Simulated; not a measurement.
# Bi2S3 (Bismuthinite): a sound gap and some common mistakes, part 2 of 2

A sound PBE run on Bi2S3 (Bismuthinite) is set beside faulty ones.

DFT, PBE, plane waves, PAW.

So far. Step 2 (The sound run: PBE bands): The gap is indirect, with the least direct gap 0.03 eV higher.

The database entry behind the starting cell differs from later determinations by our own check (about 0.4 % long), so it need not match the best structure at ambient conditions.

## (4) Faulty input 2

input.yaml reads:

```yaml
crystal:
  lattice:
    - [11.345, 0.0, 0.0]
    - [0.0, 3.994, 0.0]
    - [0.0, 0.0, 11.193]
  atoms:
    - { symbol: Bi, position: [0.4835, 0.25, 0.3257] }
    - { symbol: Bi, position: [0.0165, 0.75, 0.8257] }
    - { symbol: Bi, position: [0.9835, 0.25, 0.1743] }
    - { symbol: Bi, position: [0.5165, 0.75, 0.6743] }
    - { symbol: Bi, position: [0.3407, 0.75, 0.0339] }
    - { symbol: Bi, position: [0.1593, 0.25, 0.5339] }
    - { symbol: Bi, position: [0.8407, 0.75, 0.4661] }
    - { symbol: Bi, position: [0.6593, 0.25, 0.9661] }
    - { symbol: S, position: [0.2835, 0.25, 0.1943] }
    - { symbol: S, position: [0.2165, 0.75, 0.6943] }
    - { symbol: S, position: [0.7835, 0.25, 0.3057] }
    - { symbol: S, position: [0.7165, 0.75, 0.8057] }
    - { symbol: S, position: [0.5495, 0.75, 0.1286] }
    - { symbol: S, position: [0.9505, 0.25, 0.6286] }
    - { symbol: S, position: [0.0495, 0.75, 0.3714] }
    - { symbol: S, position: [0.4505, 0.25, 0.8714] }
    - { symbol: S, position: [0.3767, 0.75, 0.4414] }
    - { symbol: S, position: [0.1233, 0.25, 0.9414] }
    - { symbol: S, position: [0.8767, 0.75, 0.0586] }
    - { symbol: S, position: [0.6233, 0.25, 0.5586] }
kpoints:
  mp_grid: { grid: [2, 6, 2] }
  band_path:
    path:
      - [0.0, 0.0, 0.0]
      - [0.5, 0.0, 0.0]
      - [0.5, 0.5, 0.0]
      - [0.0, 0.5, 0.0]
      - [0.0, 0.0, 0.5]
      - [0.5, 0.0, 0.5]
      - [0.5, 0.5, 0.5]
      - [0.0, 0.5, 0.5]
      - [0.35, 0.0, 0.0]
      - [0.0, 0.0, 0.15]
      - [0.0, 0.0, 0.2]
    npoints: 1
hamiltonian:
  xc: pbe
scf:
  occupations: { method: fermi_dirac, width: 0.05 }
  n_extra_bands: 10
  max_iter: 60
output:
  eigenvalues: true
  forces: true
  stress: true
  write_density: true
  write_potential: true
  elf: true
  volumetric_format: npy
total_charge: 2
```

On the command line:

```console
$ dft run input.yaml --threads 3 --pin off --max-ram 92160MiB --backend cuda --events-out ev --progress --plain --runs-dir out --devices 1 --max-vram 13GiB
```

Numbers of over 12 decimals in the logs are rounded to 6 here.

Log:

```text
[...]
GPUs: using 1 of 1 available (devices: 1).
[...]
GPU FFT provider: cuFFT
GPU libraries: cuBLAS 13.8.2, cuFFT 12.4.0, cuSOLVER 12.3.4
Crystal: 20 atoms, lattice volume = 507.176 Å³
Basis set: ecut = 420 eV, 9929 PW (Γ), exchange–correlation on 160×54×150 points (8 copies of the dense FFT grid, shifted against one another)
Bands: 105, of which v1, the nominal top of the filled ones, is band 95 counted from 1 (94 counted from 0)
Symmetry: 8 space group operations
[...]
k-points: 16 of 24
[...]
GPU buffer pool allocated for 162000 grid points (all kernels)
[...]
SCF iter   1: F=—  HF=-110020.054785 eV  |F-HF|=—  |Δ(HF+E_count)|=         —  Δρ=1.65e-2  dr2=2.91e0  ethr=1.77e-3  ⟨swp⟩=6.0  Hψ=6327  notcnv=0  defer=3
[...]
SCF iter  11: F=-110019.068853 eV  HF=-110019.068853 eV  |F-HF|=3.10e-8  |Δ(HF+E_count)|=   1.19e-7  Δρ=1.87e-6  dr2=3.74e-8  ethr=5.26e-11  ⟨swp⟩=14.2  Hψ=14789  notcnv=0
SCF 1 converged in 11 iterations: F = -110019.068853 eV  dr2 = 3.74e-8
[...]
NSCF: frozen V_eff on 11 k-points
SCF converged after 11 iterations
Free energy (F): -110019.068853 eV
[...]
Internal energy: -110018.929711 eV  (E = F + TS)
E sigma→0 (E₀):  -110018.999282 eV
Entropy (-TS):   -0.139143 eV (-6.957 meV/atom)
Fermi energy:    7.297263 eV
[...]
--- Forces (eV/Å), atoms counted from 1 ---
  atom   1  Bi     0.24897209     0.00000000    -0.23844721
  atom   2  Bi    -0.24897209     0.00000000    -0.23844721
  atom   3  Bi     0.24897209    -0.00000000     0.23844721
  atom   4  Bi    -0.24897209     0.00000000     0.23844721
  atom   5  Bi    -0.09549777     0.00000000    -0.05850533
  atom   6  Bi     0.09549777     0.00000000    -0.05850533
  atom   7  Bi    -0.09549777    -0.00000000     0.05850533
  atom   8  Bi     0.09549777    -0.00000000     0.05850533
[...]
atom  17  S     -0.13427708    -0.00000000     0.20112581
  atom  18  S      0.13427708    -0.00000000     0.20112581
  atom  19  S     -0.13427708     0.00000000    -0.20112581
  atom  20  S      0.13427708     0.00000000    -0.20112581
  max |Σ_I F_I| component: 1.11e-16 eV/Å
--- Stress (GPa, compression-positive) ---
        2.269046      -0.000000      -0.000000
       -0.000000       1.292631      -0.000000
       -0.000000      -0.000000       0.156882
  P = ⅓ Tr σ = 1.2395 GPa (12.395 kbar)
--- Band table (eV; the first three rows and the last of 16) ---
  k-point 0: bands = [... 91 lower, 7.1025, 7.2704, 7.2740, 7.3165, 7.3926, 9.0238, 9.3390, 9.4991, ... 6 higher]
  k-point 1: bands = [... 91 lower, 6.8880, 7.1894, 7.1894, 7.4053, 7.4053, 9.1731, 9.1731, 9.9605, ... 6 higher]
  k-point 2: bands = [... 91 lower, 7.1037, 7.1061, 7.1686, 7.2871, 7.3404, 9.3244, 9.4093, 9.9563, ... 6 higher]
  k-point 15: bands = [... 91 lower, 6.5900, 6.9215, 6.9215, 6.9215, 6.9215, 9.8744, 9.8744, 9.8744, ... 6 higher]
```

Wall time 9 s (1 × NVIDIA H100 80GB HBM3 (shared by 6 runs) with 3 threads of AMD EPYC 7R13 (Zen 3), shared host); peak memory 1.3 GiB; 14 s of CPU time.

It printed:

| Item | Value |
| --- | --- |
| Fermi energy | 7.297 eV |
| pressure | 1.240 GPa |
| gap | -0.5201 eV |
| least direct gap | 0 eV |

**Question.** What is the fault?

The run ended normally, though the input holds a fault or crude settings.

The fault: a charged cell. The added or removed charge fills or empties states, and the cell is no longer the neutral crystal; it is another system. The gap by band count reads -0.52 eV (the bands overlap) against 1.39 eV.

## (5) Faulty input 3

input.yaml, the sections that differ from step 4:

```yaml
kpoints:
  mp_grid: { grid: [1, 1, 1] }
scf:
  occupations: { method: fermi_dirac, width: 0.02 }
  n_extra_bands: 10
output:
  eigenvalues: true
  forces: true
  stress: true
# crystal, hamiltonian: as in step 4
# total_charge: removed
```

Log:

```text
[...]
GPUs: using 1 of 1 available (devices: 1).
[...]
GPU FFT provider: cuFFT
GPU libraries: cuBLAS 13.8.2, cuFFT 12.4.0, cuSOLVER 12.3.4
Crystal: 20 atoms, lattice volume = 507.176 Å³
Basis set: ecut = 420 eV, 9929 PW (Γ), exchange–correlation on 160×54×150 points (8 copies of the dense FFT grid, shifted against one another)
Bands: 106, of which v1, the nominal top of the filled ones, is band 96 counted from 1 (95 counted from 0)
Symmetry: 8 space group operations
[...]
k-points: 1
[...]
GPU buffer pool allocated for 162000 grid points (all kernels)
[...]
SCF iter   1: F=—  HF=-109982.515067 eV  |F-HF|=—  |Δ(HF+E_count)|=         —  Δρ=1.68e-2  dr2=2.28e0  ethr=1.77e-3  ⟨swp⟩=7.0  Hψ=463  notcnv=0
[...]
SCF iter   9: F=-109982.144359 eV  HF=-109982.144359 eV  |F-HF|=1.17e-7  |Δ(HF+E_count)|=   2.40e-6  Δρ=3.22e-6  dr2=9.56e-8  ethr=5.21e-11  ⟨swp⟩=10.0  Hψ=668  notcnv=0
SCF 1 converged in 9 iterations: F = -109982.144359 eV  dr2 = 9.56e-8
[...]
SCF converged after 9 iterations
Free energy (F): -109982.144359 eV
[...]
Internal energy: -109982.144359 eV  (E = F + TS)
E sigma→0 (E₀):  -109982.144359 eV
Fermi energy:    8.394906 eV
[...]
--- Forces (eV/Å), atoms counted from 1 ---
  atom   1  Bi    -0.11403826    -0.00000000    -0.03378405
  atom   2  Bi     0.11403826    -0.00000000    -0.03378405
  atom   3  Bi    -0.11403826     0.00000000     0.03378405
  atom   4  Bi     0.11403826     0.00000000     0.03378405
  atom   5  Bi    -0.11015237    -0.00000000     0.09021088
  atom   6  Bi     0.11015237    -0.00000000     0.09021088
  atom   7  Bi    -0.11015237     0.00000000    -0.09021088
  atom   8  Bi     0.11015237     0.00000000    -0.09021088
[...]
atom  17  S     -0.11249303    -0.00000000     0.17595547
  atom  18  S      0.11249303     0.00000000     0.17595547
  atom  19  S     -0.11249303    -0.00000000    -0.17595547
  atom  20  S      0.11249303     0.00000000    -0.17595547
  max |Σ_I F_I| component: 9.71e-17 eV/Å
--- Stress (GPa, compression-positive) ---
        2.577994      -0.000000      -0.000000
       -0.000000      29.129976       0.000000
       -0.000000       0.000000       0.484672
  P = ⅓ Tr σ = 10.7309 GPa (107.309 kbar)
--- Band table (eV) ---
  k-point 0: bands = [... 92 lower, 7.5722, 7.6616, 7.6793, 7.7180, 9.0681, 9.4304, 9.5908, 9.8526, ... 6 higher]
```

Elapsed: 4 s, on 1 × NVIDIA H100 80GB HBM3 (shared by 6 runs) with 3 threads; peak memory 0.91 GiB; 3.2 s of CPU time.

It printed:

```
Fermi energy     : 8.395 eV
pressure         : 10.73 GPa
gap              : 1.350 eV
least direct gap : 1.350 eV
```

What is the fault?

The run ended normally, though the input holds a fault or crude settings.

The fault: gap read at the zone centre alone. One k point gives a poor density, and only the levels at Γ. The gap by band count reads 1.35 eV against 1.39 eV.

## (6) Faulty input 4

Edit input.yaml of step 5 so:

```diff
@@ -27,3 +27,4 @@
 kpoints:
-  mp_grid: { grid: [1, 1, 1] }
+  mp_grid: { grid: [2, 6, 2] }
+  KSPACING: 0.2
 hamiltonian:
@@ -31,3 +32,3 @@
 scf:
-  occupations: { method: fermi_dirac, width: 0.02 }
+  occupations: { method: fixed }
   n_extra_bands: 10
```

On the command line:

```console
$ dft run input.yaml --threads 3 --pin off --max-ram 92160MiB --backend cpu --events-out ev --progress --plain --runs-dir out
```

Log:

```text
Error: YAML parse error: error: line 29 column 3: unknown field `KSPACING`, expected one of mp_grid, list, band_path, initial_grid, further_shifts
  --> <input>:29:3
   |
27 | kpoints:
28 |   mp_grid: { grid: [2, 6, 2] }
29 |   KSPACING: 0.2
   |   ^ unknown field `KSPACING`, expected one of mp_grid, list, band_path, initial_grid, further_shifts
30 | hamiltonian:
31 |   xc: pbe
   |
```

Elapsed: 0.05 s, on 3 threads; peak memory 0.025 GiB.

**Question.** What is the fault?

The run ended with an error.

The program's message: “Error: YAML parse error: error: line 29 column 3: unknown field `KSPACING`, expected one of mp_grid, list, band_path, initial_grid, further_shifts”

The fault: a key or word of another program. The word belongs to another program; here the wavefunction cutoff is basis.ecutwfc, the mesh kpoints.mp_grid and the screened hybrid hse06.

## (7) Summary of results

* sound run: gap 1.39 eV
* too few SCF iterations: not converged
* a charged cell: converged, gap -0.52 eV
* gap read at the zone centre alone: converged, gap 1.35 eV
* a key or word of another program: refused

2 of the 4 faulty inputs ran to the end and printed a gap: a normal exit is no proof of a sound input, and warnings, forces and pressure in the log are worth a look.

[Paths, hosts, dates, memory and timing lines, banners, echoed tables and standing remarks are left out of the program output.]

[Logs are printed without paths, hosts, clocks, repeated set-up lines and the standing remarks that a program may print on its own settings, such as how far it seeks lower states.]

[Runs of the session that timed out or met a known fault of the program may be left out.]

[Cells called generated may have been cut or substituted from an entry of the Crystallography Open Database or the Materials Project.]

[Hosts, paths, dates, database ids (printed as entryN), source tags and the programs' standing remarks are cut or masked in the printed files.]
